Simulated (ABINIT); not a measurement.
# A GW run on Cs2SnBr6 (Fm-3m) in ABINIT, with inputs changed

Aim: change inputs of a GW run on Cs2SnBr6 (Fm-3m) and see what moves.

Main program and level: ABINIT 10.8.3; LDA and many-body steps on it, plane waves.

## Step 1: Starting point

The structure is cubic, space group Fm-3m (No. 225). The conventional cell has a = 10.826 Å, b = 10.826 Å, c = 10.826 Å, α = 90.00°, β = 90.00°, γ = 90.00°. Nearest to Cs lie 12 Br at 3.83 Å. Nearest to Sn lie 6 Br at 2.61 Å. Nearest to Br lie 1 Sn at 2.61 Å and 4 Cs at 3.83 Å. Farther neighbours and most contacts between anions are not listed.

 The runs that relaxed it are not among those shown. Spin-orbit coupling is left out unless a step names it.

## Step 2: Screening, 2×2×2 mesh, 177 bands, screening to 87.1 eV

This step: ABINIT 10.8.3; RPA screening on LDA, plane waves, norm-conserving pseudopotentials.

The RPA dielectric matrix is built and inverted for each q.

The input, run.abi:

```
acell 3*1.0 Angstrom
rprim 
  0.000000000000 5.413250000000 5.413250000000
  5.413250000000 0.000000000000 5.413250000000
  5.413250000000 5.413250000000 -0.000000000000
ntypat 3
znucl 55 50 35
natom 9
typat 1 1 2 3 3 3 3 3 3
xred 
  0.750000000000 0.750000000000 0.750000000000
  0.250000000000 0.250000000000 0.250000000000
  0.000000000000 0.000000000000 0.000000000000
  0.241468260057 0.241468260057 0.758531739943
  0.758531739943 0.758531739943 0.241468260057
  0.758531739943 0.241468260057 0.241468260057
  0.241468260057 0.758531739943 0.241468260057
  0.241468260057 0.758531739943 0.758531739943
  0.758531739943 0.241468260057 0.758531739943
pp_dirpath "pseudos"
pseudos "Cs.upf, Sn.upf, Br.upf"
ecut 38
ngkpt 2 2 2
nshiftk 1
shiftk 0 0 0
kptopt 1
chksymbreak 0
istwfk *1
occopt 1
irdwfk 1
optdriver 3
nband 177
ecuteps 3.2
inclvkb 2
awtr 1
symchi 1
indata_prefix "in"
outdata_prefix "out"
tmpdata_prefix "tmp"
```

The run is started by

```sh
$ OMP_NUM_THREADS=1 mpirun -n 4 abinit run.abi > log
```

The log of the run:

```text
.Version 10.8.3 of ABINIT. v10.8.2 released Aug 2026.

 Symmetries : space group Fm -3 m (#225); Bravais cF (face-center cubic)
[... echo of the input left out ...]
== DATASET  1 ==================================================================
-   mpi_nproc: 4, omp_nthreads: 1 (-1 if OMP is not activated)

--- !DatasetInfo
iteration_state: {dtset: 1, }
dimensions: {natom: 9, nkpt: 3, mband: 177, nsppol: 1, nspinor: 1, nspden: 1, mpw: 23973, }
cutoff_energies: {ecut:  38.0, pawecutdg:  -1.0, }
electrons: {nelect:   1.42000000E+02, charge:   0.00000000E+00, occopt:   1.00000000E+00, tsmear:   1.00000000E-02, }

 SCREENING: Calculation of the susceptibility and dielectric matrices

 Based on a program developped by R.W. Godby, V. Olevano, G. Onida, and L. Reining.
 Incorporated in ABINIT by V. Olevano, G.-M. Rignanese, and M. Torrent.
.Using double precision arithmetic ; gwpc =  8

[... cell and pseudopotentials left out ...]
--------------------------------------------------------------------------------

 ==== K-mesh for the wavefunctions ====
 Number of points in the irreducible wedge :     3
[... list of points left out ...]
 Together with 48 symmetry operations and time-reversal symmetry
 yields     8 points in the full Brillouin Zone.

 ==== Q-mesh for the screening function ====
 Number of points in the irreducible wedge :     3
[... list of points left out ...]
 Together with 48 symmetry operations and time-reversal symmetry
 yields     8 points in the full Brillouin Zone.

 setmesh: FFT mesh size selected  =    54x   54x   54
          total number of points  =       157464

 vcoul_init : cutoff-mode = AUXILIARY_FUNCTION
 q-points for optical limit:   1
     1)      0.000010    0.000020    0.000030

- screening: taking advantage of time-reversal symmetry
- Maximum band index for partially occupied states nbvw = 71
- Remaining bands to be divided among processors   nbcw = 106
- Number of bands treated by each node ~26

 Number of electrons calculated from density =  142.0000; Expected =  142.0000
 average of density, n =  0.066327
 r_s =    1.5325
 omega_plasma =   24.8427 [eV]

 calculating chi0 at frequencies [eV] :
  1    0.000000E+00    0.000000E+00
  2    0.000000E+00    2.484273E+01

--------------------------------------------------------------------------------
  q-point number  1        q = ( 0.000000, 0.000000, 0.000000) [r.l.u.]
--------------------------------------------------------------------------------
[... chi0 elements left out ...]
 For q-point:  0.000010 0.000020 0.000030
  dielectric constant =   4.1752
  dielectric constant without local fields =   5.1193

  Average fulfillment of the sum rule on Im[epsilon] for q-point    1 :     32.12  [%]
[... wings left out ...]
  q-point number  2        q = ( 0.500000, 0.000000, 0.000000) [r.l.u.]
--------------------------------------------------------------------------------
[... chi0 elements left out ...]
  Average fulfillment of the sum rule on Im[epsilon] for q-point    2 :     36.30  [%]

 [... 1 further q-points ...]
```

Elapsed: 4.4 min, on 4 MPI ranks of Arm Neoverse V1, shared host; peak memory 5.6 GiB.

Numbers from this step:

- ε∞ with local fields, on this mesh, along the program's q direction: 4.175
- the same without local fields: 5.119
- plasma frequency: 24.84 eV
- plane waves in the screening matrix: 561

Local fields lower ε∞ by 18 %. On a Γ-centred mesh this coarse the value itself is usually too large, while a short band sum pulls it down.

## Step 3: Base

The self-energy is evaluated for the states that the input lists, and the levels follow from it, in one-shot runs by the linearised quasiparticle equation.

This step: G0W0 on LDA, plane waves, norm-conserving pseudopotentials.

Changes to run.abi since step 2:

```diff
@@ -30,8 +30,15 @@
 irdwfk 1
-optdriver 3
+optdriver 4
 nband 177
+gwcalctyp 0
+ecutsigx 38
+symsigma 1
+nkptgw 1
+kptgw 
+  0.0000000000 0.0000000000 0.0000000000
+bdgw 
+  69 73
 ecuteps 3.2
-inclvkb 2
-awtr 1
-symchi 1
+irdscr 1
+ppmodel 1
 indata_prefix "in"
```

The log of the run:

```text
.Version 10.8.3 of ABINIT. v10.8.2 released Aug 2026.

 Symmetries : space group Fm -3 m (#225); Bravais cF (face-center cubic)
[... echo of the input left out ...]
== DATASET  1 ==================================================================
-   mpi_nproc: 4, omp_nthreads: 1 (-1 if OMP is not activated)

--- !DatasetInfo
iteration_state: {dtset: 1, }
dimensions: {natom: 9, nkpt: 3, mband: 177, nsppol: 1, nspinor: 1, nspden: 1, mpw: 23973, }
cutoff_energies: {ecut:  38.0, pawecutdg:  -1.0, }
electrons: {nelect:   1.42000000E+02, charge:   0.00000000E+00, occopt:   1.00000000E+00, tsmear:   1.00000000E-02, }

 SIGMA: Calculation of the GW corrections

 Based on a program developped by R.W. Godby, V. Olevano, G. Onida, and L. Reining.
 Incorporated in ABINIT by V. Olevano, G.-M. Rignanese, and M. Torrent.
.Using double precision arithmetic ; gwpc =  8

[... cell and pseudopotentials left out ...]
--------------------------------------------------------------------------------

 ==== K-mesh for the wavefunctions ====
 Number of points in the irreducible wedge :     3
[... list of points left out ...]
 Together with 48 symmetry operations and time-reversal symmetry
 yields     8 points in the full Brillouin Zone.

 ==== Q-mesh for screening function ====
 Number of points in the irreducible wedge :     3
[... list of points left out ...]
 Together with 48 symmetry operations and time-reversal symmetry
 yields     8 points in the full Brillouin Zone.

 vcoul_init : cutoff-mode = AUXILIARY_FUNCTION
 q-points for optical limit:   1
     1)      0.000010    0.000020    0.000030
 setmesh: FFT mesh size selected  =    81x   81x   81
          total number of points  =       531441

 Number of electrons calculated from density =  142.0000; Expected =  142.0000
 average of density, n =  0.066327
 r_s =    1.5325
 omega_plasma =   24.8427 [eV]

 === KS Band Gaps ===
  >>>> For spin  1
   Minimum direct gap =   1.1864 [eV], located at k-point      :   0.0000  0.0000  0.0000
   Fundamental gap    =   1.1864 [eV], Top of valence bands at :   0.0000  0.0000  0.0000
                                       Bottom of conduction at :   0.0000  0.0000  0.0000
 SIGMA fundamental parameters:
 PLASMON POLE MODEL  1
 number of plane-waves for SigmaX                23973
 number of plane-waves for SigmaC and W            561
 number of plane-waves for wavefunctions         23973
 number of bands                                   177
 number of independent spin polarizations            1
 number of spinorial components                      1
 number of k-points in IBZ                           3
 number of q-points in IBZ                           3
 number of symmetry operations                      48
 number of k-points in BZ                            8
 number of q-points in BZ                            8
 number of frequencies for dSigma/dE                 9
 frequency step for dSigma/dE [eV]                0.25
 number of omega for Sigma on real axis              0
 max omega for Sigma on real axis  [eV]           0.00
 zcut for avoiding poles [eV]                     0.10

 EPSILON^-1 parameters (SCR file):
 dimension of the eps^-1 matrix on file            561
 dimension of the eps^-1 matrix used               561
 number of plane-waves for wavefunctions         23973
 number of bands                                   177
 number of q-points in IBZ                           3
 number of frequencies                               2
 number of real frequencies                          1
 number of imag frequencies                          1

 matrix elements of self-energy operator (all in [eV])

 Perturbative Calculation

--- !SelfEnergy_ee
iteration_state: {dtset: 1, }
kpoint     : [   0.000,    0.000,    0.000, ]
spin       : 1
KS_gap     :    1.186
QP_gap     :    3.790
Delta_QP_KS:    2.604
data: !SigmaeeData |
     Band     E0 <VxcDFT>   SigX SigC(E0)      Z dSigC/dE  Sig(E)    E-E0       E
       69   0.881 -15.261 -19.874   3.074   0.811  -0.233 -16.510  -1.249  -0.368
       70   0.881 -15.261 -19.874   3.074   0.811  -0.233 -16.510  -1.249  -0.368
       71   0.881 -15.261 -19.874   3.074   0.811  -0.233 -16.510  -1.249  -0.368
       72   2.067 -13.645 -10.598  -1.415   0.830  -0.205 -12.290   1.355   3.422
       73   5.656  -8.298  -3.987  -2.781   0.860  -0.163  -6.983   1.315   6.972

== END DATASET(S) ==============================================================
================================================================================

 -outvars: echo values of variables after computation  --------
           etotal      0.0000000000E+00
            nband         177
             nkpt           3
          spgroup         225
 [... the other variables as echoed above ...]

 Calculation completed.
```

The job ended after 21 s (4 MPI ranks; peak memory 4 GiB).

This step gave:

* G0W0 gap on the points computed: 3.79 eV
* starting gap on the mesh: 1.186 eV
* k of the valence top: 0, 0, 0
* k of the conduction bottom: 0, 0, 0
* Z at the valence top: 0.811
* Z at the conduction bottom: 0.83
* least direct G0W0 gap on the computed points: 3.79 eV

The gap on the mesh goes from 1.19 eV to 3.79 eV, a correction of +2.60 eV.

## Step 4: Exchange cutoff

Changes to run.abi since step 3:

```diff
@@ -33,3 +33,3 @@
 gwcalctyp 0
-ecutsigx 38
+ecutsigx 76
 symsigma 1
```

The log of the run:

```text
.Version 10.8.3 of ABINIT. v10.8.2 released Aug 2026.

 Symmetries : space group Fm -3 m (#225); Bravais cF (face-center cubic)
[... echo of the input left out ...]
== DATASET  1 ==================================================================
-   mpi_nproc: 4, omp_nthreads: 1 (-1 if OMP is not activated)

--- !DatasetInfo
iteration_state: {dtset: 1, }
dimensions: {natom: 9, nkpt: 3, mband: 177, nsppol: 1, nspinor: 1, nspden: 1, mpw: 23973, }
cutoff_energies: {ecut:  38.0, pawecutdg:  -1.0, }
electrons: {nelect:   1.42000000E+02, charge:   0.00000000E+00, occopt:   1.00000000E+00, tsmear:   1.00000000E-02, }

 SIGMA: Calculation of the GW corrections

 Based on a program developped by R.W. Godby, V. Olevano, G. Onida, and L. Reining.
 Incorporated in ABINIT by V. Olevano, G.-M. Rignanese, and M. Torrent.
.Using double precision arithmetic ; gwpc =  8

[... cell and pseudopotentials left out ...]
--------------------------------------------------------------------------------

 ==== K-mesh for the wavefunctions ====
 Number of points in the irreducible wedge :     3
[... list of points left out ...]
 Together with 48 symmetry operations and time-reversal symmetry
 yields     8 points in the full Brillouin Zone.

 ==== Q-mesh for screening function ====
 Number of points in the irreducible wedge :     3
[... list of points left out ...]
 Together with 48 symmetry operations and time-reversal symmetry
 yields     8 points in the full Brillouin Zone.

 vcoul_init : cutoff-mode = AUXILIARY_FUNCTION
 q-points for optical limit:   1
     1)      0.000010    0.000020    0.000030
 setmesh: FFT mesh size selected  =   100x  100x  100
          total number of points  =      1000000

 Number of electrons calculated from density =  142.0000; Expected =  142.0000
[...]
number of q-points in IBZ                           3
 number of symmetry operations                      48
 number of k-points in BZ                            8
 number of q-points in BZ                            8
 number of frequencies for dSigma/dE                 9
 frequency step for dSigma/dE [eV]                0.25
 number of omega for Sigma on real axis              0
 max omega for Sigma on real axis  [eV]           0.00
 zcut for avoiding poles [eV]                     0.10

 EPSILON^-1 parameters (SCR file):
 dimension of the eps^-1 matrix on file            561
 dimension of the eps^-1 matrix used               561
 number of plane-waves for wavefunctions         23973
 number of bands                                   177
 number of q-points in IBZ                           3
 number of frequencies                               2
 number of real frequencies                          1
 number of imag frequencies                          1

 matrix elements of self-energy operator (all in [eV])

 Perturbative Calculation

--- !SelfEnergy_ee
iteration_state: {dtset: 1, }
kpoint     : [   0.000,    0.000,    0.000, ]
spin       : 1
KS_gap     :    1.186
QP_gap     :    3.789
Delta_QP_KS:    2.603
data: !SigmaeeData |
     Band     E0 <VxcDFT>   SigX SigC(E0)      Z dSigC/dE  Sig(E)    E-E0       E
       69   0.881 -15.261 -19.875   3.074   0.811  -0.233 -16.510  -1.249  -0.368
       70   0.881 -15.261 -19.875   3.074   0.811  -0.233 -16.510  -1.249  -0.368
       71   0.881 -15.261 -19.875   3.074   0.811  -0.233 -16.510  -1.249  -0.368
       72   2.067 -13.645 -10.600  -1.415   0.830  -0.205 -12.291   1.354   3.421
       73   5.656  -8.298  -3.988  -2.781   0.860  -0.163  -6.984   1.315   6.971

== END DATASET(S) ==============================================================
================================================================================

 -outvars: echo values of variables after computation  --------
           etotal      0.0000000000E+00
            nband         177
             nkpt           3
          spgroup         225
 [... the other variables as echoed above ...]

 Calculation completed.
```

It took 25 s on 4 MPI ranks; peak memory 5.7 GiB.

This step gave:

```
G0W0 gap on the points computed              : 3.789 eV
starting gap on the mesh                     : 1.186 eV
k of the valence top                         : 0, 0, 0
k of the conduction bottom                   : 0, 0, 0
Z at the valence top                         : 0.811
Z at the conduction bottom                   : 0.83
least direct G0W0 gap on the computed points : 3.789 eV
```

## Step 5: Broadening of the poles

Changes to run.abi since step 4:

```diff
@@ -33,3 +33,3 @@
 gwcalctyp 0
-ecutsigx 76
+ecutsigx 38
 symsigma 1
@@ -43,2 +43,3 @@
 ppmodel 1
+zcut 0.01 eV
 indata_prefix "in"
```

The log of the run:

```text
.Version 10.8.3 of ABINIT. v10.8.2 released Aug 2026.

 Symmetries : space group Fm -3 m (#225); Bravais cF (face-center cubic)
[... echo of the input left out ...]
== DATASET  1 ==================================================================
-   mpi_nproc: 4, omp_nthreads: 1 (-1 if OMP is not activated)

--- !DatasetInfo
iteration_state: {dtset: 1, }
dimensions: {natom: 9, nkpt: 3, mband: 177, nsppol: 1, nspinor: 1, nspden: 1, mpw: 23973, }
cutoff_energies: {ecut:  38.0, pawecutdg:  -1.0, }
[...]
71   0.881 -15.261 -19.874   3.074   0.811  -0.233 -16.509  -1.249  -0.368
       72   2.067 -13.645 -10.598  -1.415   0.830  -0.205 -12.290   1.355   3.422
       73   5.656  -8.298  -3.987  -2.781   0.860  -0.163  -6.983   1.316   6.972

== END DATASET(S) ==============================================================
================================================================================

 -outvars: echo values of variables after computation  --------
           etotal      0.0000000000E+00
            nband         177
             nkpt           3
          spgroup         225
 [... the other variables as echoed above ...]

 Calculation completed.
```

Wall time 21 s (4 MPI ranks); peak memory 4 GiB; 85 s of CPU time.

Numbers from this step:

| Item | Value |
| --- | --- |
| G0W0 gap on the points computed | 3.79 eV |
| starting gap on the mesh | 1.186 eV |
| k of the valence top | 0, 0, 0 |
| k of the conduction bottom | 0, 0, 0 |
| least direct G0W0 gap on the computed points | 3.79 eV |

Against G0W0 in ABINIT (2×2×2 mesh, 177 bands, screening to 87.1 eV, Godby-Needs plasmon pole), the gap moves by +0.000 eV.

(Part 1 of 2 ends here.)

[Paths, hosts, dates, memory and timing lines, banners, echoed tables and standing remarks are left out of the program output.]

[Logs are printed without paths, hosts, clocks, repeated set-up lines and the standing remarks that a program may print on its own settings, such as how far it seeks lower states.]

[Runs of the session that timed out or met a known fault of the program may be left out.]

[Hosts, paths, dates, database ids (printed as entryN), source tags and the programs' standing remarks are cut or masked in the printed files.]

[G0W0 gaps are taken among the corrected bands and points alone; a level outside them can change the order at an edge.]

[Where the unnamed code stands beside ABINIT at settings called matched, ABINIT's density can come from a denser mesh and the files from another edition; pairs whose starting gaps differed by over 0.03 eV were left out, so agreement reads better than it is.]
